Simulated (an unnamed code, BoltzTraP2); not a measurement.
# Strain and the band edges of TlSbSe2

What does a small strain do to the gap and valleys of TlSbSe2? The cell was relaxed beforehand at this level; its volume lies 12.6 % under that of the starting entry.

Program: the unnamed code. Level of theory: DFT PBEsol, scalar-relativistic, plane waves, PAW. Results are calculated unless marked as measured.

This is a report of a sequence of runs, with most program output left out.

### Step 1. Set-up

Symmetry: Amm2, No. 38, orthorhombic system. Conventional cell: a = 4.198 Å, b = 4.176 Å, c = 12.533 Å, α = 90.00°, β = 90.00°, γ = 90.00°. Tl has 5 Se at 3.04 to 3.43 Å nearest. Nearest to Sb lie 5 Se at 2.49 to 2.97 Å. Nearest to Se lie 4 Sb at 2.97 Å and 1 Tl at 3.43 Å. Nearest to Se lie 1 Sb at 2.49 Å and 4 Tl at 3.04 Å. Farther neighbours and most contacts between anions are not listed.

### Step 2. Tight relaxation

The runs that follow take small differences, which need a base closer to rest than an ordinary relaxation gives.

input.yaml

```yaml
crystal:
  lattice:
    - [4.1978076093, 0.0, 0.0]
    - [0.0, 2.087924544, 6.2665709614]
    - [0.0, -2.087924544, 6.2665709614]
  atoms:
    - { symbol: Tl, position: [0.0, 0.1045127544, 0.1045127544] }
    - { symbol: Sb, position: [0.5, 0.8579819996, 0.8579819996] }
    - { symbol: Se, position: [0.0, 0.3783932061, 0.3783932061] }
    - { symbol: Se, position: [0.5, 0.6591130399, 0.6591130399] }
kpoints:
  mp_grid: { grid: [8, 10, 10] }
hamiltonian:
  xc: pbesol
scf:
  occupations: { method: fixed }
output:
  forces: true
  stress: true
  eigenvalues: true
relax:
  adjacent_minimum: "off"
  f_tol: 0.001
  max_steps: 60
  cell: { stress_tol: 0.01 }
```

The run is started by

```
$ dft run input.yaml --threads 2 --pin off --max-ram 5120MiB --backend cpu --events-out ev --progress --plain --runs-dir out
```

Elapsed: 61 s, on 2 threads of AMD EPYC 9R45, shared host; peak memory 0.8 GiB.

Step by step:

```
step  energy less that of the first step (eV)  largest force component (eV/Å)  pressure (GPa)  volume (Å³)
   1                                   0.0000                          0.0019           -0.01       109.85
   2                                   0.0000                          0.0009            0.00       109.81
   3                                   0.0000                          0.0011            0.00       109.79
   4                                   0.0000                          0.0011            0.00       109.75
   5                                   0.0000                          0.0025            0.00       109.74
   6                                   0.0000                          0.0019            0.00       109.73
   7                                   0.0000                          0.0001            0.00       109.74
  8*                                   0.0000                          0.0001            0.00       109.74
```

Relaxation steps marked * repeat the geometry before them on a plane-wave basis chosen anew for their cell, so energy and pressure can jump there.

Forces are held to the 4 operations that the run works with; a distortion that breaks them can't arise in this run.

```
conventional cell, symmetrised  before   after  change
                         a (Å)   4.198   4.200  +0.0 %
                         b (Å)   4.176   4.177  +0.0 %
                         c (Å)  12.533  12.513  -0.2 %
              volume (Å³/atom)   27.46   27.43  -0.1 %
```

The relaxed structure:

```cif
data_structure
_symmetry_space_group_name_H-M 'P 1'
_symmetry_Int_Tables_number 1
_cell_length_a 4.1995
_cell_length_b 6.5958
_cell_length_c 6.5958
_cell_angle_alpha 36.917
_cell_angle_beta 90.000
_cell_angle_gamma 90.000
_cell_volume 109.74
loop_
_atom_site_label
_atom_site_type_symbol
_atom_site_fract_x
_atom_site_fract_y
_atom_site_fract_z
_atom_site_occupancy
Tl1 Tl 0.00000 0.10470 0.10470 1
Sb2 Sb 0.50000 0.85803 0.85803 1
Se3 Se 0.00000 0.37842 0.37842 1
Se4 Se 0.50000 0.65884 0.65884 1
```

This step gave:

```yaml
free_energy: -28553.2487 eV
pressure: 1.98e-4 GPa
energy_per_atom: -7138.3122 eV
volume_per_atom: 27.43 Å³
vbm_k: 0.375, 0, 0
cbm_k: -0.5, 0, 0
gap_on_the_ground_state_mesh: 0.3204 eV
direct_gap_on_the_ground_state_mesh: 0.6659 eV
```

### Step 3. Curvature at the band edges

The curvature is taken from levels at small steps around each extremum, in 13 directions and at two step lengths.

input.yaml

```yaml
crystal:
  lattice:
    - [4.1995244378, 0.0, 0.0]
    - [0.0, 2.0883208518, 6.2564672702]
    - [0.0, -2.0883208518, 6.2564672702]
  atoms:
    - { symbol: Tl, position: [0.0, 0.1047041673, 0.1047041673] }
    - { symbol: Sb, position: [0.5, 0.8580316011, 0.8580316011] }
    - { symbol: Se, position: [0.0, 0.3784237251, 0.3784237251] }
    - { symbol: Se, position: [0.5, 0.6588415066, 0.6588415066] }
kpoints:
  mp_grid: { grid: [8, 10, 10] }
hamiltonian:
  xc: pbesol
scf:
  occupations: { method: gaussian, width: 0.01 }
  n_extra_bands: 10
output:
  eigenvalues: true
  eigenstates:
    kpoints:
      - [-0.5, 0.0, 0.0]
      - [-0.494652999, 0.0, 0.0]
      - [-0.5, 0.002658933, -0.002658933]
      - [-0.5, 0.007965982, 0.007965982]
      - [-0.4962191, 0.001880149, -0.001880149]
      - [-0.4962191, -0.001880149, 0.001880149]
      - [-0.4962191, 0.0056328, 0.0056328]
      - [-0.4962191, -0.0056328, -0.0056328]
      [... 257 more points cut here ...]
checkpoint:
  read: start.run
  write: ck
  compress: false
  write_wavefunctions: false
  write_every: 100000
```

Run time: 20 s. Hardware: 2 threads; peak memory 0.86 GiB.

Numbers from this step:

```yaml
gap: 0.1986 eV
least_direct_gap_at_the_extrema: 0.4621 eV
```

Principal masses from central differences at 0.008 and 0.03 1/Å; none where several bands meet, where no mass tensor could be fitted or where the gap at the point is too small for a parabola. Band extrema:

```
      band               point     k1      k2       k3  valleys in the zone  degeneracy  E - E_VBM (eV)  direct gap there (eV)  m1 (m_e)  m2 (m_e)  m3 (m_e)  DOS mass of one valley (m_e)  conductivity mass (m_e)  non-parabolicity (1/eV)
conduction                   Z   -0.5       0        0                    1           1          0.2412                 0.7471    0.0441     0.312      1.32                         0.263                    0.113                     0.49
conduction  (-0.5,-0.52,-0.48)   -0.5  0.4771  -0.4771                    2           1          0.1986                 0.8434    0.0979     0.187     0.279                         0.172                    0.157                     0.92
conduction      (0,0.25,-0.26)      0  0.2532  -0.2619                    2           1          0.2758                 0.8684    0.0615     0.372      7.39                         0.553                    0.157                      1.9
   valence      (0,0.18,-0.18)      0  0.1806   -0.181                    2           1               0                 0.7936    0.0903     0.117     0.711                         0.196                    0.143                     0.98
   valence           (0.4,0,0)  0.405       0        0                    2           1         -0.0157                 0.4621    0.0419    0.0983      1.42                          0.18                   0.0864                     0.99
```

The refined gap is 0.199 eV, 122 meV under the value on the ground-state mesh, which misses an extremum. Spin–orbit coupling is left out, and with these heavy atoms it can move the edges and change the masses.

### Step 4. Strained cell: uniform, +0.5 %

Uniform scaling of the cell gives the volume potentials and the stiffness against it.

The cell differs from the one that the last finished run ended in (a 4.200 → 4.221 Å, b 6.596 → 6.629 Å, c 6.596 → 6.629 Å).

input.yaml

```yaml
crystal:
  lattice:
    - [4.22052206, 0.0, 0.0]
    - [0.0, 2.0987624561, 6.2877496065]
    - [0.0, -2.0987624561, 6.2877496065]
  atoms:
    - { symbol: Tl, position: [0.0, 0.1047041673, 0.1047041673] }
    - { symbol: Sb, position: [0.5, 0.8580316011, 0.8580316011] }
    - { symbol: Se, position: [0.0, 0.3784237251, 0.3784237251] }
    - { symbol: Se, position: [0.5, 0.6588415066, 0.6588415066] }
kpoints:
  mp_grid: { grid: [8, 8, 8] }
hamiltonian:
  xc: pbesol
scf:
  occupations: { method: gaussian, width: 0.01 }
  n_extra_bands: 7
output:
  forces: true
  stress: true
  eigenvalues: true
  eigenstates:
    kpoints:
      - [0.5, 0.0, 0.0]
      - [0.5, -0.47709516, 0.477079543]
      - [0.0, -0.253214137, 0.261868536]
      - [0.0, 0.261868536, -0.253214137]
      - [0.0, -0.180608204, 0.181034661]
      - [0.0, 0.181034661, -0.180608204]
  write_potential: true
  volumetric_format: npy
relax:
  adjacent_minimum: "off"
  f_tol: 0.002
  max_steps: 30
```

The job ended after 28 s (2 threads; peak memory 0.7 GiB; 56 s of CPU time).

Step by step:

```
step  energy less that of the first step (eV)  largest force component (eV/Å)
   1                                   0.0000                          0.1503
   2                                  -0.0008                          0.0905
   3                                  -0.0011                          0.0039
   4                                  -0.0011                          0.0039
   5                                  -0.0011                          0.0009
```

Forces are held to the 4 operations that the run works with; a distortion that breaks them can't arise in this run.

The relaxed structure:

```cif
data_structure
_symmetry_space_group_name_H-M 'P 1'
_symmetry_Int_Tables_number 1
_cell_length_a 4.2205
_cell_length_b 6.6288
_cell_length_c 6.6288
_cell_angle_alpha 36.917
_cell_angle_beta 90.000
_cell_angle_gamma 90.000
_cell_volume 111.39
loop_
_atom_site_label
_atom_site_type_symbol
_atom_site_fract_x
_atom_site_fract_y
_atom_site_fract_z
_atom_site_occupancy
Tl1 Tl 0.00000 0.10542 0.10542 1
Sb2 Sb 0.50000 0.85728 0.85728 1
Se3 Se 0.00000 0.37808 0.37808 1
Se4 Se 0.50000 0.65923 0.65923 1
```

From the run's Fermi level; bands 1 to 30 are filled. Levels at the listed points:

```
 k1       k2       k3  band 28 (eV)  band 29 (eV)  band 30 (eV)  band 31 (eV)  band 32 (eV)  band 33 (eV)
0.5        0        0        -1.779       -0.7266       -0.6122        0.1542        0.2782         2.364
0.5  -0.4771   0.4771        -1.375        -1.294       -0.7505        0.1376        0.7319         1.227
  0  -0.2532   0.2619         -1.85        -1.284       -0.7014        0.1892        0.3436         1.663
  0   0.2619  -0.2532         -1.85        -1.284       -0.7014        0.1892        0.3436         1.663
  0  -0.1806    0.181        -1.649        -1.447       -0.1288        0.6937         0.694         1.466
  0    0.181  -0.1806        -1.649        -1.447       -0.1288        0.6937         0.694         1.466
```

The pressure is -0.54 GPa.

### Step 5. Strained cell: uniform, -0.5 %

The same strain reversed: the difference of the two runs gives the linear term.

The cell differs from the one that the last finished run ended in (a 4.221 → 4.179 Å, b 6.629 → 6.563 Å, c 6.629 → 6.563 Å).

Edit input.yaml of step 4 so:

```diff
@@ -2,5 +2,5 @@
   lattice:
-    - [4.22052206, 0.0, 0.0]
-    - [0.0, 2.0987624561, 6.2877496065]
-    - [0.0, -2.0987624561, 6.2877496065]
+    - [4.1785268156, 0.0, 0.0]
+    - [0.0, 2.0778792476, 6.2251849338]
+    - [0.0, -2.0778792476, 6.2251849338]
   atoms:
```

Run time: 28 s. Hardware: 2 threads; peak memory 0.7 GiB.

The steps of the relaxation:

```
step  energy less that of the first step (eV)  largest force component (eV/Å)
   1                                   0.0000                          0.1317
   2                                  -0.0006                          0.0642
   3                                  -0.0008                          0.0032
   4                                  -0.0008                          0.0032
   5                                  -0.0008                          0.0015
```

Forces are held to the 4 operations that the run works with; a distortion that breaks them can't arise in this run.

The atoms that moved most (Å):

```
atom     dx     dy      dz  length
 Sb2  0.000  0.000   0.010   0.010
 Tl1  0.000  0.000  -0.010   0.010
```

The relaxed structure:

```xyz
4
Lattice="4.1785 0.0000 0.0000 0.0000 2.0779 6.2252 0.0000 -2.0779 6.2252" Properties=species:S:1:pos:R:3 pbc="T T T"
Tl    0.0000    0.0000    1.2941
Sb    2.0893    0.0000   10.6928
Se    0.0000    0.0000    4.7122
Se    2.0893    0.0000    8.2016
```

From the run's Fermi level; bands 1 to 30 are filled. Levels at the listed points:

```
 k1       k2       k3  band 28 (eV)  band 29 (eV)  band 30 (eV)  band 31 (eV)  band 32 (eV)  band 33 (eV)
0.5        0        0        -1.782       -0.7314       -0.6112         0.119        0.3333         2.384
0.5  -0.4771   0.4771        -1.413        -1.349        -0.748        0.0541        0.7373         1.305
  0  -0.2532   0.2619         -1.86        -1.315       -0.6952        0.1534        0.3131         1.724
  0   0.2619  -0.2532         -1.86        -1.315       -0.6952        0.1534        0.3131         1.724
  0  -0.1806    0.181        -1.696        -1.475       -0.0847        0.6837        0.7241         1.444
  0    0.181  -0.1806        -1.696        -1.475       -0.0847        0.6837        0.7241         1.444
```

The pressure is 0.65 GPa.

### Step 6. Strained cell: along x, +0.5 %

A stretch along x gives the potentials and stresses for that axis.

The cell differs from the one that the last finished run ended in (a 4.179 → 4.221 Å, b 6.563 → 6.596 Å, c 6.563 → 6.596 Å).

Edit input.yaml of step 5 so:

```diff
@@ -2,5 +2,5 @@
   lattice:
-    - [4.1785268156, 0.0, 0.0]
-    - [0.0, 2.0778792476, 6.2251849338]
-    - [0.0, -2.0778792476, 6.2251849338]
+    - [4.22052206, 0.0, 0.0]
+    - [0.0, 2.0883208518, 6.2564672702]
+    - [0.0, -2.0883208518, 6.2564672702]
   atoms:
```

Wall time 23 s (2 threads); peak memory 0.7 GiB.

Relaxation path:

```
step  energy less that of the first step (eV)  largest force component (eV/Å)
   1                                   0.0000                          0.0255
   2                                   0.0000                          0.0144
   3                                  -0.0001                          0.0030
   4                                  -0.0001                          0.0002
```

Forces are held to the 4 operations that the run works with; a distortion that breaks them can't arise in this run.

Final coordinates:

```
Tl Sb Se
1.0
     4.22052    0.00000    0.00000
     0.00000    2.08832    6.25647
     0.00000   -2.08832    6.25647
Tl Sb Se
1 1 2
Direct
  0.00000 0.10521 0.10521
  0.50000 0.85779 0.85779
  0.00000 0.37826 0.37826
  0.50000 0.65874 0.65874
```

From the run's Fermi level; bands 1 to 30 are filled. Levels at the listed points:

```
 k1       k2       k3  band 28 (eV)  band 29 (eV)  band 30 (eV)  band 31 (eV)  band 32 (eV)  band 33 (eV)
0.5        0        0        -1.774       -0.7111       -0.6032        0.1532        0.3077         2.382
0.5  -0.4771   0.4771        -1.369        -1.308       -0.7414        0.1174        0.7442         1.272
  0  -0.2532   0.2619        -1.872         -1.31       -0.7264        0.1571        0.3311         1.665
  0   0.2619  -0.2532        -1.872         -1.31       -0.7264        0.1571        0.3311         1.665
  0  -0.1806    0.181        -1.663        -1.471       -0.1238         0.672        0.6746         1.461
  0    0.181  -0.1806        -1.663        -1.471       -0.1238         0.672        0.6746         1.461
```

### Step 7. Strained cell: along x, -0.5 %

The opposite sign, so that central differences cancel the even orders.

The cell differs from the one that the last finished run ended in (a 4.221 → 4.179 Å).

Edit input.yaml of step 6 so:

```diff
@@ -2,3 +2,3 @@
   lattice:
-    - [4.22052206, 0.0, 0.0]
+    - [4.1785268156, 0.0, 0.0]
     - [0.0, 2.0883208518, 6.2564672702]
```

Run time: 28 s. Hardware: 2 threads; peak memory 0.69 GiB.

The steps of the relaxation:

```
step  energy less that of the first step (eV)  largest force component (eV/Å)
   1                                   0.0000                          0.0168
   2                                  -0.0001                          0.0078
   3                                  -0.0001                          0.0030
   4                                  -0.0001                          0.0056
   5                                  -0.0001                          0.0006
```

Relaxation step 4 was tried and not accepted.

The run keeps the 4 symmetry operations that it works with, so distortions that break them were not tested.

The relaxed structure:

```
Tl Sb Se
1.0
     4.17853    0.00000    0.00000
     0.00000    2.08832    6.25647
     0.00000   -2.08832    6.25647
Tl Sb Se
1 1 2
Direct
  0.00000 0.10400 0.10400
  0.50000 0.85832 0.85832
  0.00000 0.37845 0.37845
  0.50000 0.65923 0.65923
```

From the run's Fermi level; bands 1 to 30 are filled. Levels at the listed points:

```
 k1       k2       k3  band 28 (eV)  band 29 (eV)  band 30 (eV)  band 31 (eV)  band 32 (eV)  band 33 (eV)
0.5        0        0        -1.787       -0.7458       -0.6202        0.1195        0.2994         2.365
0.5  -0.4771   0.4771        -1.417        -1.342       -0.7572        0.0721        0.7216         1.259
  0  -0.2532   0.2619        -1.838         -1.29       -0.6698        0.1856        0.3252          1.72
  0   0.2619  -0.2532        -1.838         -1.29       -0.6698        0.1856        0.3252          1.72
  0  -0.1806    0.181        -1.685        -1.451       -0.0894        0.7056        0.7427         1.444
  0    0.181  -0.1806        -1.685        -1.451       -0.0894        0.7056        0.7427         1.444
```

First to last step the energy falls by 0.000 eV; the largest move, 0.009 Å, is that of Tl1.

### Step 8. Strained cell: along y, +0.5 %

A stretch along y gives the potentials and stresses for that axis.

The cell differs from the one that the last finished run ended in (a 4.179 → 4.200 Å; other edges change by under 0.2 %).

Edit input.yaml of step 7 so:

```diff
@@ -2,5 +2,5 @@
   lattice:
-    - [4.1785268156, 0.0, 0.0]
-    - [0.0, 2.0883208518, 6.2564672702]
-    - [0.0, -2.0883208518, 6.2564672702]
+    - [4.1995244378, 0.0, 0.0]
+    - [0.0, 2.0987624561, 6.2564672702]
+    - [0.0, -2.0987624561, 6.2564672702]
   atoms:
```

Run time: 24 s. Hardware: 2 threads; peak memory 0.69 GiB; 46 s of CPU time.

From the run's Fermi level; bands 1 to 30 are filled. Levels at the listed points:

```
 k1       k2       k3  band 28 (eV)  band 29 (eV)  band 30 (eV)  band 31 (eV)  band 32 (eV)  band 33 (eV)
0.5        0        0        -1.788       -0.7487       -0.6271        0.1279        0.2829         2.345
0.5  -0.4771   0.4771        -1.395        -1.292       -0.7648        0.1155        0.7276          1.25
  0  -0.2532   0.2619        -1.837        -1.274       -0.6823        0.1986        0.3613         1.692
  0   0.2619  -0.2532        -1.837        -1.274       -0.6823        0.1986        0.3613         1.692
  0  -0.1806    0.181        -1.651        -1.437        -0.101        0.7068         0.721         1.476
  0    0.181  -0.1806        -1.651        -1.437        -0.101        0.7068         0.721         1.476
```

### Step 9. Strained cell: along y, -0.5 %

The cell differs from the one that the last finished run ended in (α 37.1 → 36.7°; other edges change by under 0.2 %).

Edit input.yaml of step 8 so:

```diff
@@ -3,4 +3,4 @@
     - [4.1995244378, 0.0, 0.0]
-    - [0.0, 2.0987624561, 6.2564672702]
-    - [0.0, -2.0987624561, 6.2564672702]
+    - [0.0, 2.0778792476, 6.2564672702]
+    - [0.0, -2.0778792476, 6.2564672702]
   atoms:
```

Wall time 24 s (2 threads); peak memory 0.69 GiB.

From the run's Fermi level; bands 1 to 30 are filled. Levels at the listed points:

```
 k1       k2       k3  band 28 (eV)  band 29 (eV)  band 30 (eV)  band 31 (eV)  band 32 (eV)  band 33 (eV)
0.5        0        0        -1.773       -0.7072       -0.5957         0.145        0.3237         2.403
0.5  -0.4771   0.4771        -1.395        -1.355       -0.7336        0.0728         0.739          1.28
  0  -0.2532   0.2619        -1.873        -1.327       -0.7158        0.1426         0.294         1.692
  0   0.2619  -0.2532        -1.873        -1.327       -0.7158        0.1426         0.294         1.692
  0  -0.1806    0.181        -1.698        -1.486       -0.1124        0.6693        0.6948         1.427
  0    0.181  -0.1806        -1.698        -1.486       -0.1124        0.6693        0.6948         1.427
```

(Continued in part 2 of 2.)

[Launcher and loader lines and one remark on files are left out of these logs.]

[Logs are printed without paths, hosts, clocks, repeated set-up lines and the standing remarks that a program may print on its own settings, such as how far it seeks lower states.]

[Hosts, paths, dates, database ids (printed as entryN), source tags and the programs' standing remarks are cut or masked in the printed files.]
